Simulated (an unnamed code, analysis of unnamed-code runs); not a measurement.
# VClO (Pmmn): a line between two V sites for an added electron

Question: does an added electron stay on the V atom where it is started in VClO (Pmmn), and if so, how high is the barrier for a hop to another V site nearby? Model: a cell of 48 host atoms.

Method: plane-wave PAW DFT, PBEsol+U; relaxation of all atoms of a supercell at fixed charge in a uniform background; PAW set soft_1, in the unnamed code.

Report form: the programs' logs are mostly left out.

In doubt: warnings of the run leave room for a lower electronic state (unnamed code), so energies may not be the lowest and differences between runs may mislead.

## (1) Set-up

The cell holds 48 atoms: 16 V, 16 Cl and 16 O. Cell: a = 10.077 Å, b = 10.077 Å, c = 8.349 Å, α = 90.0°, β = 90.0°, γ = 82.7°. It derives from VClO (space group Pmmn). Nearest the centre at fractional (0.250, 0.750, 0.110): O22 at 1.26 Å, V13 at 1.66 Å, V14 at 1.66 Å, Cl20 at 1.70 Å, O24 at 2.58 Å, O23 at 2.58 Å, O47 at 2.58 Å, O12 at 2.58 Å.

Hubbard terms: V d 5.0 eV. They were chosen, not fitted, to curb self-interaction in the shells named, the trial site's among them. The two sites are V14 and V13. The cell's shortest repeat is 8.3 Å. The host's moments were started antiferromagnetic in the unit cell, high spin; both sites carry the same spin direction.

## (2) The cell without the carrier

The neutral cell is relaxed first, from small random displacements, so that bond lengths and moments with the carrier can be set beside those of a relaxed cell without it.

Contents of neutral.relax/input.yaml:

```yaml
crystal:
  lattice:
    - [6.65694836, 7.56533007, 0.0]
    - [-6.65694836, 7.56533007, 0.0]
    - [0.0, 0.0, 8.3486129]
  atoms:
    - { symbol: V, position: [0.125, 0.375, 0.109837], spin: 2.0 }
    - { symbol: V, position: [0.375, 0.125, 0.109837], spin: 2.0 }
    - { symbol: V, position: [0.125, 0.125, 0.890163], spin: -2.0 }
    - { symbol: V, position: [0.375, 0.375, 0.890163], spin: -2.0 }
    - { symbol: Cl, position: [0.0, 0.25, 0.686395] }
    - { symbol: Cl, position: [0.25, 0.0, 0.686395] }
    - { symbol: Cl, position: [0.0, 0.0, 0.313605] }
    - { symbol: Cl, position: [0.25, 0.25, 0.313605] }
[... 36 atom lines left out ...]
    - { symbol: O, position: [0.5, 0.5, 0.959243] }
    - { symbol: O, position: [0.75, 0.75, 0.959243] }
    - { symbol: O, position: [0.5, 0.75, 0.040757] }
    - { symbol: O, position: [0.75, 0.5, 0.040757] }
basis:
  ecutwfc: 420
  xc_grid: 2
hamiltonian:
  xc: pbesol
  hubbard:
    sites: [{ species: V, l: d, u_eff: 5.0 }]
    projectors: ortho-atomic
  pseudopotentials: { kind: paw, paw: { folder: soft_1 }, xc_functional: pbe }
kpoints:
  mp_grid: { grid: [1, 1, 1] }
magnetization:
  spin_polarized: true
  initial_magnetization: 0
  spin_locking: { lock_magnetization: hard }
scf:
  occupations: { method: fermi_dirac, width: 0.01 }
  max_iter: 120
  lower_state_search: "off"
output:
  forces: true
relax:
  f_tol: 0.02
  max_steps: 70
  random_displacement: { amplitude: 0.04, seed: 7083 }
checkpoint:
  write: "../neutral.relax.run"
  compress: false
  write_wavefunctions: true
  write_every: 100000
```

On the command line:

```sh
dft run input.yaml --threads 4 --pin off --max-ram 18841MiB --backend cpu --events-out ev --progress --plain --runs-dir out
```

It took 71 s on 4 threads of Arm Neoverse V2, shared host; peak memory 1.5 GiB.

The largest displacement from an ideal site is 0.018 Å.

## (3) The electron on the first site

The nearest neighbour or neighbours of the site start displaced and the site's starting moment is changed by the carrier's spin, since a carrier doesn't trap itself in the undistorted lattice.

Contents of A.relax/input.yaml:

```yaml
crystal:
  lattice:
    - [6.65694836, 7.56533007, 0.0]
    - [-6.65694836, 7.56533007, 0.0]
    - [0.0, 0.0, 8.3486129]
  atoms:
    - { symbol: V, position: [0.125218, 0.374669, 0.111155], spin: 2.0 }
    - { symbol: V, position: [0.375249, 0.124611, 0.110982], spin: 2.0 }
    - { symbol: V, position: [0.125382, 0.124803, 0.889701], spin: -2.0 }
    - { symbol: V, position: [0.375319, 0.374687, 0.890094], spin: -2.0 }
    - { symbol: Cl, position: [0.000445, 0.250213, 0.684937] }
    - { symbol: Cl, position: [0.250654, 0.000143, 0.68469] }
    - { symbol: Cl, position: [0.00071, -5.7e-05, 0.31564] }
    - { symbol: Cl, position: [0.250296, 0.249474, 0.315909] }
[... 36 atom lines left out ...]
    - { symbol: O, position: [0.507548, 0.492393, 0.951341] }
    - { symbol: O, position: [0.750324, 0.749629, 0.959571] }
    - { symbol: O, position: [0.507923, 0.757291, 0.036521] }
    - { symbol: O, position: [0.750406, 0.499691, 0.041018] }
total_charge: -1
basis:
  ecutwfc: 420
  xc_grid: 2
hamiltonian:
  xc: pbesol
  hubbard:
    sites: [{ species: V, l: d, u_eff: 5.0 }]
    projectors: ortho-atomic
  pseudopotentials: { kind: paw, paw: { folder: soft_1 }, xc_functional: pbe }
kpoints:
  mp_grid: { grid: [1, 1, 1] }
magnetization:
  spin_polarized: true
  initial_magnetization: 1
  spin_locking: { lock_magnetization: hard }
scf:
  occupations: { method: fermi_dirac, width: 0.01 }
  max_iter: 120
  lower_state_search: "off"
output:
  forces: true
relax:
  f_tol: 0.015
  max_steps: 70
  escape_saddle: false
checkpoint:
  write: "../A.relax.run"
  compress: false
  write_wavefunctions: true
  write_every: 100000
```

It took 74 s on 4 threads; peak memory 1.5 GiB.

Relaxation path:

```csv
step,energy less that of the first step (eV),largest force component (eV/Å)
1,0.0000,0.7468
2,-0.1236,0.2589
3,-0.1418,0.0881
4,-0.1442,0.0212
5,-0.1445,0.0090
```

The atoms that moved most (Å):

```
atom      dx      dy      dz  length
Cl20  -0.101  -0.001   0.048   0.112
Cl43   0.099   0.001   0.047   0.109
 O45  -0.052   0.001   0.033   0.062
 O22   0.050   0.000   0.035   0.061
 V14  -0.001   0.000   0.048   0.048
Cl31  -0.005   0.030   0.003   0.030
 Cl7  -0.027  -0.004  -0.012   0.030
Cl19  -0.001  -0.030   0.000   0.030
```

The moves above count from the input, in which the site's nearest neighbours were already displaced; the distances below compare with the cell without the carrier.

Distances from V14 without and with the electron:

```
atom  without (Å)  with (Å)
 O47         1.98      2.09
 O24         1.98      2.09
 O45         2.09      2.18
 O22         2.09      2.18
Cl20         2.38      2.46
Cl43         2.39      2.46
```

The largest changes of the moments are 0.64 μB on V14, -0.02 μB on V1 and -0.02 μB on V37. The largest part sits on the chosen site.

## (4) The electron on the second site

The same start is made on the second site, to get the end of the hop.

Contents of B.relax/input.yaml:

```yaml
crystal:
  lattice:
    - [6.65694836, 7.56533007, 0.0]
    - [-6.65694836, 7.56533007, 0.0]
    - [0.0, 0.0, 8.3486129]
  atoms:
    - { symbol: V, position: [0.125218, 0.374669, 0.111155], spin: 2.0 }
    - { symbol: V, position: [0.375249, 0.124611, 0.110982], spin: 2.0 }
[... 10 atom lines left out ...]
    - { symbol: V, position: [0.125339, 0.87467, 0.110817], spin: 3.0 }
    - { symbol: V, position: [0.375413, 0.624656, 0.110876], spin: 2.0 }
[... 5 atom lines left out ...]
    - { symbol: Cl, position: [0.25056, 0.749684, 0.315528] }
[... 1 atom line left out ...]
    - { symbol: O, position: [0.257469, 0.742556, 0.951116] }
[... 1 atom line left out ...]
    - { symbol: O, position: [0.250245, 0.49971, 0.041118] }
[... 22 atom lines left out ...]
    - { symbol: O, position: [0.500323, 0.74969, 0.040713] }
    - { symbol: O, position: [0.750406, 0.499691, 0.041018] }
total_charge: -1
basis:
  ecutwfc: 420
  xc_grid: 2
hamiltonian:
  xc: pbesol
  hubbard:
    sites: [{ species: V, l: d, u_eff: 5.0 }]
    projectors: ortho-atomic
  pseudopotentials: { kind: paw, paw: { folder: soft_1 }, xc_functional: pbe }
kpoints:
  mp_grid: { grid: [1, 1, 1] }
magnetization:
  spin_polarized: true
  initial_magnetization: 1
  spin_locking: { lock_magnetization: hard }
scf:
  occupations: { method: fermi_dirac, width: 0.01 }
  max_iter: 120
  lower_state_search: "off"
output:
  forces: true
relax:
  f_tol: 0.015
  max_steps: 70
  escape_saddle: false
checkpoint:
  write: "../B.relax.run"
  compress: false
  write_wavefunctions: true
  write_every: 100000
```

Elapsed: 74 s, on 4 threads; peak memory 1.5 GiB.

Distances from V13 without and with the electron:

```
atom  without (Å)  with (Å)
 O23         1.98      2.09
 O12         1.98      2.09
 O22         2.09      2.18
  O9         2.09      2.18
 Cl7         2.39      2.46
Cl20         2.39      2.46
```

The largest changes of the moments are 0.64 μB on V13, -0.02 μB on V2 and -0.02 μB on V38. The largest part sits on the chosen site.

## (5) Points on the line between the two structures

All atoms move on the straight line between the two relaxed structures, 1.98 amu^1/2 Å long in mass-weighted terms. Each point starts from the state of the point before, once from either end, so that both localised states can be followed; the midpoint is also started with the carrier shared.

Contents of A.x0500/input.yaml:

```yaml
crystal:
  lattice:
    - [6.65694836, 7.56533007, 0.0]
    - [-6.65694836, 7.56533007, 0.0]
    - [0.0, 0.0, 8.3486129]
  atoms:
    - { symbol: V, position: [0.12497, 0.37434, 0.110287], spin: 2.0 }
    - { symbol: V, position: [0.375723, 0.125097, 0.110294], spin: 2.0 }
[... 9 atom lines left out ...]
    - { symbol: O, position: [0.253371, 0.00287, 0.039203] }
    - { symbol: V, position: [0.125658, 0.874417, 0.113542], spin: 2.0 }
    - { symbol: V, position: [0.375044, 0.625023, 0.113547], spin: 3.0 }
[... 5 atom lines left out ...]
    - { symbol: Cl, position: [0.25034, 0.749716, 0.32129] }
[... 1 atom line left out ...]
    - { symbol: O, position: [0.25035, 0.749721, 0.955318] }
    - { symbol: O, position: [-0.002795, 0.746699, 0.039216] }
[... 24 atom lines left out ...]
    - { symbol: O, position: [0.750087, 0.499324, 0.039502] }
total_charge: -1
basis:
  ecutwfc: 420
  xc_grid: 2
hamiltonian:
  xc: pbesol
  hubbard:
    sites: [{ species: V, l: d, u_eff: 5.0 }]
    projectors: ortho-atomic
  pseudopotentials: { kind: paw, paw: { folder: soft_1 }, xc_functional: pbe }
kpoints:
  mp_grid: { grid: [1, 1, 1] }
magnetization:
  spin_polarized: true
  initial_magnetization: 1
  spin_locking: { lock_magnetization: hard }
scf:
  occupations: { method: fermi_dirac, width: 0.01 }
  max_iter: 120
  lower_state_search: "off"
output:
  forces: true
  eigenvalues: true
  eigenstates: { localisation: true }
  write_density: true
  write_potential: true
  volumetric_format: npy
checkpoint:
  read: "../A.x0375.run"
  write: "../A.x0500.run"
  compress: false
  write_wavefunctions: true
  write_every: 100000
```

The job ended after 21 s (4 threads; peak memory 1.5 GiB).

States next to the filling edge at the first k-point, on the run's own zero (eigenstates.tsv). The participation number counts the atoms that a state is spread over, of 48; bands count from 0.

```csv
spin,band,energy (eV),occupation,participation,largest share on,share
down,202,4.559,1.00,25.9,O9,0.07
down,203,4.579,1.00,22.7,O24,0.08
down,204,4.632,1.00,24.1,V39,0.07
down,205,4.766,1.00,15.9,Cl18,0.11
down,206,4.816,1.00,15.9,O22,0.11
down,207,4.955,1.00,15.6,V4,0.12
down,208,7.506,0.00,7.5,V3,0.22
down,209,7.700,0.00,5.0,V3,0.28
down,210,7.717,0.00,7.2,V27,0.22
down,211,7.722,0.00,5.4,V28,0.22
down,212,7.784,0.00,7.3,V15,0.22
up,203,4.657,1.00,13.4,V25,0.19
up,204,4.748,1.00,9.0,V25,0.27
up,205,4.854,1.00,13.8,V1,0.12
up,206,5.804,1.00,2.0,V14,0.71
up,207,6.000,1.00,2.3,V14,0.65
up,208,6.314,1.00,2.2,V14,0.66
up,209,7.379,0.00,2.7,V13,0.59
up,210,7.660,0.00,6.4,V26,0.30
up,211,7.668,0.00,4.0,V2,0.34
up,212,7.853,0.00,5.8,V26,0.28
up,213,7.908,0.00,3.6,V1,0.37
```

Under PBEsol+U (5 eV) at the zone centre alone, the highest filled state is spin up, spread over 2 of 48 atoms, and the lowest empty one, 1.06 eV above it, is spin up, spread over 3 of 48 atoms.

Spin density in the ac plane at fractional y = 0.750, through the centre, with atoms of Cl and O within 0.45 Å of it.

Values in e/Å³, 12 rows by 16 columns, each cell a mean:
```
 0.001 -0.027 -0.017  0.013  0.014 -0.008 -0.029 -0.005  0.007 -0.024 -0.017  0.014  0.021 -0.007 -0.029 -0.006
-0.012 -0.042 -0.028  0.007  0.009 -0.018 -0.050 -0.020 -0.012 -0.046 -0.033  0.004  0.010 -0.016 -0.051 -0.021
 0.011 -0.005 -0.005 -0.001 -0.001 -0.005 -0.008  0.006  0.011 -0.006 -0.007 -0.001  0.000 -0.004 -0.008  0.006
 0.008  0.002 -0.001  0.000  0.000 -0.001  0.000  0.006  0.008  0.001 -0.001  0.000  0.000 -0.001  0.001  0.007
 0.004  0.000  0.000  0.000  0.000  0.000  0.000  0.001  0.004  0.000  0.000  0.000  0.000  0.000  0.000  0.002
 0.001  0.000  0.000  0.000  0.000  0.000  0.000  0.001  0.002  0.000  0.000  0.000  0.000  0.000  0.000  0.001
 0.000  0.000  0.001  0.000 -0.002 -0.001  0.000  0.000  0.000  0.000  0.000 -0.001 -0.002  0.000  0.000  0.000
 0.000  0.001  0.003  0.005 -0.003 -0.004  0.000  0.001  0.000  0.000  0.000 -0.001 -0.002  0.000  0.000  0.000
 0.001  0.002  0.002 -0.013 -0.019 -0.002  0.007  0.004  0.001  0.001  0.000 -0.011 -0.015 -0.002  0.001  0.001
 0.000  0.008  0.018  0.004  0.001  0.027  0.030  0.009  0.001  0.007  0.017  0.003 -0.002  0.014  0.011  0.001
-0.024  0.018  0.056  0.024  0.019  0.063  0.044 -0.010 -0.026  0.016  0.055  0.022  0.013  0.048  0.033 -0.012
-0.017  0.002  0.014 -0.002 -0.002  0.019  0.013 -0.017 -0.008  0.001  0.015  0.000 -0.008  0.012  0.007 -0.004
```
Columns run along a (10.1 Å), rows up along c (8.3 Å). Atoms in or near the plane, at fractional coordinates: Cl at (0.00, 0.68), Cl at (0.25, 0.32), O at (0.25, 0.96), O at (0.00, 0.04), Cl at (0.50, 0.68), Cl at (0.75, 0.32), O at (0.75, 0.96), O at (0.50, 0.04).

Electrostatic potential energy in the ac plane at fractional y = 0.750, through the centre, with atoms of Cl and O within 0.45 Å of it. With pseudopotentials it is smooth inside the atoms' cores, unlike the true potential.

Ten even steps from '0' (-35 eV) to '9' (12 eV), each cell a mean:
```
4788850017888646888500178885
8888861027888888888610388888
9888886578888998888865788888
8888899999888888888999998888
6789999999988767899999999887
0379999999985113799999999851
0059999999982000599999999820
0059999999982000599999999820
1379999999995213799999999852
6899999999998768999999999987
9999999999999999999999999999
9999999999999999999999999999
9999998899999999999988999999
9999973258999999999743589999
9999830016999999998300169999
9999820005999999997200059999
9999840016999999998300169999
9999885468999999998743589999
9998888888999999988888888999
8888889998899888988889888898
2588889998888424888899888873
0278888888885101788887888840
0288873258996101788721488850
```
Columns run along a (10.1 Å; values clipped at the 3rd and 97th percentile), rows up along c (8.3 Å). Atoms in or near the plane, at fractional coordinates: Cl at (0.00, 0.68), Cl at (0.25, 0.32), O at (0.25, 0.96), O at (0.00, 0.04), Cl at (0.50, 0.68), Cl at (0.75, 0.32), O at (0.75, 0.96), O at (0.50, 0.04).

Valence density in the ac plane at fractional y = 0.750, through the centre, with atoms of Cl and O within 0.45 Å of it. It is the smooth field of the valence electrons, not physical close to the nuclei.

Values in e/Å³, 12 rows by 16 columns, each cell a mean:
```
0.9 0.3 0.4 3.6 5.4 0.8 0.2 0.7 1.0 0.3 0.4 3.5 5.2 0.8 0.2 0.8
0.2 0.2 0.2 0.8 1.0 0.3 0.2 0.2 0.2 0.2 0.2 0.7 0.9 0.3 0.2 0.2
1.0 0.4 0.1 0.1 0.1 0.1 0.3 0.9 1.0 0.4 0.1 0.1 0.1 0.1 0.3 0.9
1.3 0.9 0.1 0.0 0.0 0.1 0.5 1.4 1.3 0.9 0.1 0.0 0.0 0.1 0.5 1.5
1.3 0.5 0.1 0.0 0.0 0.0 0.3 1.1 1.3 0.5 0.1 0.0 0.0 0.0 0.3 1.1
0.2 0.1 0.0 0.0 0.0 0.0 0.1 0.2 0.2 0.1 0.0 0.0 0.0 0.0 0.0 0.2
0.0 0.0 0.1 0.4 0.5 0.2 0.0 0.0 0.0 0.0 0.1 0.3 0.4 0.1 0.0 0.0
0.0 0.0 0.4 1.4 1.4 0.7 0.1 0.0 0.0 0.0 0.4 1.4 1.4 0.7 0.1 0.0
0.0 0.1 0.5 1.4 1.4 0.8 0.1 0.0 0.0 0.1 0.5 1.4 1.4 0.8 0.1 0.0
0.1 0.1 0.2 0.5 0.6 0.3 0.1 0.1 0.1 0.1 0.2 0.6 0.6 0.3 0.1 0.1
1.7 0.4 0.2 0.2 0.2 0.2 0.2 1.2 1.9 0.5 0.2 0.2 0.2 0.2 0.3 1.4
5.1 0.7 0.3 1.2 1.7 0.4 0.3 3.3 5.5 1.0 0.3 1.3 1.9 0.4 0.4 3.9
```
Columns run along a (10.1 Å), rows up along c (8.3 Å). Atoms in or near the plane, at fractional coordinates: Cl at (0.00, 0.68), Cl at (0.25, 0.32), O at (0.25, 0.96), O at (0.00, 0.04), Cl at (0.50, 0.68), Cl at (0.75, 0.32), O at (0.75, 0.96), O at (0.50, 0.04).

Free energies from the first end:

```csv
started from,fraction,energy (eV),moment change on V14 (μB),on V13 (μB)
first site,0,0.000,0.64,0.00
first site,0.125,0.014,0.63,0.02
first site,0.25,0.056,0.61,0.03
first site,0.375,0.125,0.59,0.04
first site,0.5,0.221,0.57,0.06
first site,0.625,0.342,0.55,0.08
second site,0.875,0.014,0.02,0.63
second site,0.75,0.056,0.03,0.61
second site,0.625,0.125,0.04,0.59
second site,0.5,0.221,0.06,0.57
second site,0.375,0.342,0.08,0.55
shared,0.5,0.367,0.35,0.35
second site,1,0.000,0.00,0.64
```

## (6) Summary of results

| Item | Value |
| --- | --- |
| barrier forward | 0.22 eV |
| barrier backward | 0.22 eV |
| distance of the two sites without the carrier | 3.33 Å |
| carrier at the midpoint | on one site |

What this shows: On this line the electron must cross 0.22 eV to hop 3.33 Å; both ends have the same energy within 0.005 eV. At the midpoint the lowest state found keeps the carrier on one site, so the two localised curves cross in a cusp. This suggests weak coupling and a hop slower than the barrier alone implies, though U itself penalises the shared state. With an assumed attempt frequency of 1e13 per second the rate at 300 K would be 2e+09 per second for this barrier, if every crossing succeeded. A straight line need not be the lowest path, so the true barrier at this U can be lower, or higher if the ends can still break their symmetry. A shorter hop, 3.12 Å to V4 (opposite spin), was not computed. No run compares the localised electron with one spread in the band, so its binding is unknown and the barrier may exceed it. The magnetic order was assumed and need not be the ground state. The total moment is locked, so a carrier of the other spin direction was not tried. The program's search for lower electronic states was switched off in all runs, so that each state is followed; none is shown to be the lowest at its structure. No image-charge correction is applied; it nearly cancels along the line while the charge stays localised. Keep in mind: sampling at the zone centre alone can move energies of charged and open-shell states by tenths of an eV or more in cells of this size; the images are only 8.3 Å apart; gap and trapping depend on the U chosen (V d 5.0 eV).

[Logs are printed without paths, hosts, clocks, repeated set-up lines and the standing remarks that a program may print on its own settings, such as how far it seeks lower states.]

[Hosts, paths, dates, database ids (printed as entryN), source tags and the programs' standing remarks are cut or masked in the printed files.]
